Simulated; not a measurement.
# Na_K (0) in a 64-atom cell of KBr (Fm-3m), part 2 of 2

How does the lattice of KBr (Fm-3m) respond to Na_K at charge 0, and which states lie at the filling edge? The model is a cell of 64 host atoms with 1 K taken out and 1 Na put in.

Plane-wave PAW DFT, PBE; relaxation and single points of a defect supercell.

So far: The starting structure; Relaxing the atoms, PBE.

**3. Levels and charges at this geometry**

Level of this step: plane-wave PAW DFT, PBE; single point of a neutral defect supercell on the structure relaxed with PBE; PAW set soft_1.

This run also reports how far each state near the gap is spread.

Input file q0.point/input.yaml:

```yaml
crystal:
  checkpoint: "../q0.relax_smeared.run"
  host: checkpoint
basis:
  ecutwfc: 420
  xc_grid: 2
hamiltonian:
  xc: pbe
  pseudopotentials: { kind: paw, paw: { folder: soft_1 } }
kpoints:
  mp_grid: { grid: [1, 1, 1] }
scf:
  occupations: { method: fermi_dirac, width: 0.01 }
  max_iter: 100
output:
  forces: true
  eigenvalues: true
  charged_corrections:
    epsilon: 2.5
    static_epsilon: 5.66
    defect_position: [0.5, 0.5, 0.5]
  eigenstates: { localisation: true }
  populations: true
  band_densities: [{ bands: [v1, v1] }, { bands: [c1, c1] }]
  write_density: true
  write_potential: true
  volumetric_format: npy
checkpoint:
  read: "../q0.relax_smeared.run"
  write: "../q0.point.run"
  compress: false
  write_wavefunctions: false
  write_every: 100000
```

Launch:

```console
> dft run input.yaml --threads 4 --pin off --max-ram 7536MiB --backend cpu --events-out ev --progress --plain --runs-dir out
```

Numbers of over 12 decimals in the logs are rounded to 6 here.

The program printed:

```text
[...]
crystal.checkpoint: the structure is that of <dir>, a `relax` run, at its step 4: its result, under pbe at a charge of 0 e; 64 atoms read, 0 with a starting moment; crystal.structure_sha256 for this input is
[...]
Crystal: 64 atoms, lattice volume = 2407.021 Å³
Basis set: ecut = 420 eV, 47089 PW (Γ), exchange–correlation on 180×180×180 points (8 copies of the dense FFT grid, shifted against one another)
Bands: 320, of which v1, the nominal top of the filled ones, is band 256 counted from 1 (255 counted from 0)
Symmetry: 1 space group operations
[...]
k-points: 1
[...]
Stability of the state it starts from, as read at its close in the unpolarized treatment: not read negative (Ritz values of 1 − χ₀K, real part plus size of imaginary part, from 1.0 to 1.8, by its mixing steps under no symmetry)
[...]
SCF iter   1: F=—  HF=-138332.467963 eV  |F-HF|=—  |Δ(HF+E_count)|=         —  Δρ=4.35e-7  dr2=3.60e-9  ethr=2.22e-12  ⟨swp⟩=5.0  Hψ=788  notcnv=0
[...]
SCF iter   2: F=-138332.467963 eV  HF=-138332.467963 eV  |F-HF|=2.30e-9  |Δ(HF+E_count)|=   4.02e-9  Δρ=2.04e-7  dr2=1.04e-9  ethr=1.00e-12  ⟨swp⟩=6.0  Hψ=1569  notcnv=0
SCF 1 converged in 2 iterations: F = -138332.467963 eV  dr2 = 1.04e-9
[...]
SCF converged after 2 iterations
Free energy (F): -138332.467963 eV
[...]
Internal energy: -138332.467963 eV  (E = F + TS)
E sigma→0 (E₀):  -138332.467963 eV
Fermi energy:    2.881550 eV
[...]
--- Forces (eV/Å), atoms counted from 1 ---
  atom   1  K      0.00023345     0.00003868     0.00001857
  atom   2  K     -0.00026620    -0.00011348     0.00001099
  [... 24 atoms left out ...]
  atom  27  K      0.00085943    -0.00006371    -0.00093815
  [... 3 atoms left out ...]
  atom  31  Br     0.00000546     0.00012276    -0.00016287
  [... 10 atoms left out ...]
  atom  42  K      0.00006075     0.00071550    -0.00096234
  [... 3 atoms left out ...]
  atom  46  Br    -0.00021713     0.00036633     0.00010864
  [... 6 atoms left out ...]
  atom  53  Br     0.00023481    -0.00011009     0.00006108
  [... 3 atoms left out ...]
  atom  57  Na     0.00189016     0.00004848     0.00085655
  atom  58  K      0.00003326    -0.00056617    -0.00109335
  [... 2 atoms left out ...]
  atom  61  Br     0.00006350     0.00016479    -0.00101011
  atom  62  Br    -0.00009418    -0.00027103    -0.00008860
  atom  63  Br    -0.00170449     0.00000501    -0.00015974
  [... 1 atom left out ...]
  max |Σ_I F_I| component: 6.42e-6 eV/Å
--- Band table (eV) ---
[...]
--- Löwdin populations: 64 sites ---
  site symbol       q [e]
     0      K      8.2628
     1      K      8.2634
  [... 24 atoms left out ...]
    26      K      8.2637
  [... 3 atoms left out ...]
    30     Br      7.6792
  [... 10 atoms left out ...]
    41      K      8.2637
  [... 3 atoms left out ...]
    45     Br      7.6792
  [... 6 atoms left out ...]
    52     Br      7.6792
  [... 3 atoms left out ...]
    56     Na      8.3076
    57      K      8.2637
  [... 2 atoms left out ...]
    60     Br      7.6793
    61     Br      7.6792
    62     Br      7.6794
  [... 1 atom left out ...]
  spilling = 0.003183 (of n_electrons = 512.000000)
--- Band densities, each state counted as filled ---
  window                                       electrons  max residual (eV)  cut levels
  bands: [v1, v1]                               2.000000             1.4e-9           1
  bands: [c1, c1]                               2.000000             1.5e-5           0
```

The job ended after 13 s (4 threads of Arm Neoverse V2, shared host; peak memory 2.3 GiB; 47 s of CPU time).

States next to the filling edge at the first k-point, on the run's own zero (eigenstates.tsv). The participation number counts the atoms that a state is spread over, of 64; bands count from 0.

```
spin  band  energy (eV)  occupation  participation  largest share on  share
both   250        0.602        2.00           21.5              Br61   0.07
both   251        0.602        2.00           21.7              Br46   0.07
both   252        0.602        2.00           21.7              Br16   0.07
both   253        0.742        2.00           32.4              Br62   0.05
both   254        0.742        2.00           32.4              Br61   0.05
both   255        0.742        2.00           32.4              Br63   0.05
both   256        5.011        0.00           62.4              Na57   0.03
both   257        6.331        0.00           23.3              Na57   0.15
both   258        6.440        0.00           36.0               K41   0.07
both   259        6.440        0.00           36.0               K25   0.07
both   260        6.470        0.00           36.8              Br32   0.06
```

Under PBE at the zone centre alone, the highest filled state is spread over 32 of 64 atoms, and the lowest empty one, 4.27 eV above it, is spread over 62 of 64 atoms.

Löwdin populations of the atoms near the centre, and their excess over far atoms of the same element, which can also hold differences between inequivalent host sites (the log counts sites from 0):

```
atom  distance from the centre (Å)  electrons  excess
Na57                          0.01      8.308       -
Br31                          3.21      7.679  -0.007
Br61                          3.21      7.679  -0.007
Br62                          3.21      7.679  -0.007
Br46                          3.21      7.679  -0.007
Br53                          3.21      7.679  -0.007
Br63                          3.21      7.679  -0.007
 K27                          4.71      8.264   0.001
```

Smooth density of the highest filled band in the ac plane at fractional y = 0.500, through the centre, with atoms of K and Br and Na within 0.45 Å of it.

Values in units of 1e-2 Å⁻³, 13 rows by 16 columns, each cell a mean:
```
0.0 0.0 0.1 0.5 0.6 0.2 0.0 0.0 0.0 0.0 0.1 0.5 0.6 0.2 0.0 0.0
0.1 0.0 0.0 0.1 0.1 0.0 0.0 0.1 0.1 0.0 0.0 0.1 0.1 0.0 0.0 0.0
0.5 0.2 0.0 0.0 0.0 0.0 0.2 0.8 0.9 0.3 0.0 0.0 0.0 0.0 0.1 0.5
0.5 0.3 0.0 0.0 0.0 0.0 0.3 1.0 0.8 0.5 0.0 0.0 0.0 0.0 0.2 0.6
0.2 0.0 0.0 0.0 0.0 0.0 0.1 0.4 0.4 0.1 0.0 0.0 0.0 0.0 0.0 0.1
0.0 0.0 0.1 0.5 0.8 0.3 0.0 0.0 0.0 0.0 0.2 0.7 0.7 0.2 0.0 0.0
0.0 0.0 0.2 1.0 0.6 0.7 0.1 0.0 0.0 0.0 0.5 0.9 1.0 0.4 0.0 0.0
0.0 0.0 0.1 0.4 0.6 0.2 0.0 0.0 0.0 0.0 0.1 0.5 0.5 0.1 0.0 0.0
0.3 0.1 0.0 0.0 0.0 0.0 0.1 0.5 0.7 0.2 0.0 0.0 0.0 0.0 0.0 0.2
0.5 0.3 0.0 0.0 0.0 0.0 0.3 1.0 0.8 0.5 0.0 0.0 0.0 0.0 0.2 0.6
0.4 0.1 0.0 0.0 0.0 0.0 0.1 0.6 0.7 0.2 0.0 0.0 0.0 0.0 0.1 0.4
0.0 0.0 0.0 0.1 0.2 0.0 0.0 0.0 0.0 0.0 0.0 0.1 0.2 0.0 0.0 0.0
0.0 0.0 0.1 0.5 0.5 0.2 0.0 0.0 0.0 0.0 0.1 0.5 0.5 0.2 0.0 0.0
```
Columns run along a (13.4 Å), rows up along c (13.4 Å). Atoms in or near the plane, at fractional coordinates: K at (0.00, 0.00), K at (0.25, 0.25), Br at (0.00, 0.25), Br at (0.25, 0.00), K at (0.00, 0.50), K at (0.25, 0.75), Br at (0.00, 0.75), Br at (0.26, 0.50), K at (0.50, 0.00), K at (0.75, 0.25), Br at (0.50, 0.26), Br at (0.75, 0.00), Na at (0.50, 0.50), K at (0.75, 0.75) and more.

Smooth density of the lowest empty band in the ac plane at fractional y = 0.500, through the centre, with atoms of K and Br and Na within 0.45 Å of it.

Values in units of 1e-3 Å⁻³, 13 rows by 16 columns, each cell a mean:
```
0.9 0.7 0.5 0.9 1.3 0.4 0.8 0.8 1.0 0.8 0.5 1.1 1.2 0.4 0.8 0.7
0.6 1.0 1.0 0.6 0.5 1.0 1.3 1.1 1.0 1.3 1.1 0.6 0.5 0.9 1.0 0.7
1.0 0.4 0.8 0.6 0.7 0.8 0.6 0.7 0.8 0.5 0.9 0.6 0.8 0.7 0.5 0.8
1.7 0.3 0.7 0.9 1.3 0.4 0.3 1.9 2.1 0.4 0.5 0.9 1.3 0.6 0.3 1.5
0.4 0.9 1.2 0.7 0.5 0.9 0.9 0.6 0.6 0.8 1.0 0.5 0.6 1.1 1.0 0.4
0.6 1.1 1.0 0.5 1.0 0.5 1.7 1.8 1.6 1.9 0.7 0.8 0.6 0.8 1.3 0.6
1.9 0.8 0.7 1.2 2.2 0.7 1.7 2.1 3.3 1.8 0.5 2.2 1.5 0.5 1.0 1.2
0.5 1.2 1.1 0.4 0.6 0.6 1.6 1.8 1.7 1.8 0.8 0.5 0.4 0.9 1.3 0.6
0.4 0.7 1.1 0.7 0.4 0.9 0.7 0.6 0.8 0.6 0.9 0.5 0.5 1.1 0.9 0.4
1.8 0.3 0.6 1.0 1.6 0.4 0.3 1.9 2.1 0.4 0.5 1.1 1.6 0.5 0.3 1.6
0.7 0.5 0.9 0.5 0.6 0.9 0.8 0.5 0.6 0.6 1.0 0.6 0.6 0.8 0.6 0.6
0.6 1.0 1.0 0.5 0.4 0.9 1.3 1.1 1.0 1.3 1.0 0.5 0.4 0.8 1.1 0.7
1.2 0.6 0.4 1.2 1.6 0.4 0.7 1.0 1.4 0.6 0.4 1.4 1.4 0.3 0.7 0.8
```
Columns run along a (13.4 Å), rows up along c (13.4 Å). Atoms in or near the plane, at fractional coordinates: K at (0.00, 0.00), K at (0.25, 0.25), Br at (0.00, 0.25), Br at (0.25, 0.00), K at (0.00, 0.50), K at (0.25, 0.75), Br at (0.00, 0.75), Br at (0.26, 0.50), K at (0.50, 0.00), K at (0.75, 0.25), Br at (0.50, 0.26), Br at (0.75, 0.00), Na at (0.50, 0.50), K at (0.75, 0.75) and more.

Valence density in the ac plane at fractional y = 0.500, through the centre, with atoms of K and Br and Na within 0.45 Å of it. It is the smooth field of the valence electrons, not physical close to the nuclei.

Ten steps, logarithmic in the rise over the least value, from '0' (0 e/Å³) to '9' (16 e/Å³), each cell a mean:
```
66410023433431002566641012343443100256
32100012333210000233210001233321000023
00000000111000000000000000011100000000
11100000011000000111100000001100000011
43210002344310001233321000244431001234
14421014676531013433432101467652001343
34321013566520013432442101466652001343
33210001233210012334321000133320000123
11000000000000000111110000000000000001
10000000112110000000000000112110000001
54200012344321000134200012344331000134
76410013432442101599730013431442100256
66410013433432000488620012443432100256
32100001233321000012100001233321000023
00000000011100000000000000011100000000
21100000011000001122210000011100000011
43310002454310012344432000245431001234
14421014676531013420442101467653001343
34321013566520012444432001356652001344
33210001233200001223210000123320000123
11000000000000000000000000000000000001
10000001121100000011000000112110000001
54200012344321001345420001234432100134
76410123413431002567641012441343100256
```
Columns run along a (13.4 Å), rows up along c (13.4 Å). Atoms in or near the plane, at fractional coordinates: K at (0.00, 0.00), K at (0.25, 0.25), Br at (0.00, 0.25), Br at (0.25, 0.00), K at (0.00, 0.50), K at (0.25, 0.75), Br at (0.00, 0.75), Br at (0.26, 0.50), K at (0.50, 0.00), K at (0.75, 0.25), Br at (0.50, 0.26), Br at (0.75, 0.00), Na at (0.50, 0.50), K at (0.75, 0.75) and more.

From the caveats of place-levels on the PBE run of this state at the zone centre alone, each cut to its opening words:

- charge 0: its only k-point is the zone centre, where a defect's energies can be off by tenths of an eV or more

**4. Summary of results**

| Item | Value |
| --- | --- |
| charge | 0 |
| total moment | none, the run has no spin polarisation |
| energy gained in the first finished relaxation of this state as set up | 0.12 eV, from the randomly displaced start |
| largest displacement from the ideal sites | 0.14 Å |
| neighbours of Na57 | Br 3.20, Br 3.20, Br 3.21, Br 3.21, Br 3.21, Br 3.21 Å |
| move of Na57 off its site | 0.00 Å |
| highest filled state at the first k-point | spread over 32 of 64 atoms |
| lowest empty state at the first k-point | 4.27 eV above it, spread over 62 of 64 atoms |

At charge 0 the cell relaxes by 0.12 eV from its start (a figure that depends in part on that start) in its first finished relaxation; after the last one (PBE) atoms stand up to 0.14 Å from the ideal sites; at the first k-point the highest filled state is spread over 32 of 64 atoms and the lowest empty one lies 4.27 eV above it. place-levels (PBE) holds charge 0 at 0 μB. The energy fell by 0.119 eV from the randomly displaced start; against the sites as typed, Br53 ends farthest off, by 0.14 Å, once the mean shift is taken out. What this leaves open: sampling at the zone centre alone can move energies of charged and open-shell states by tenths of an eV or more in cells of this size; PBE makes the gap too small and tends to spread out bound carriers.

[Logs are printed without paths, hosts, clocks, repeated set-up lines and the standing remarks that a program may print on its own settings, such as how far it seeks lower states.]

[Hosts, paths, dates, database ids (printed as entryN), source tags and the programs' standing remarks are cut or masked in the printed files.]

[A defect's name tells the site on which it was built; relaxed atoms can leave that site.]

[For some hosts the program warned that the k-mesh of the response run may be too coarse for force constants and the static dielectric constant; such warnings are not shown here.]
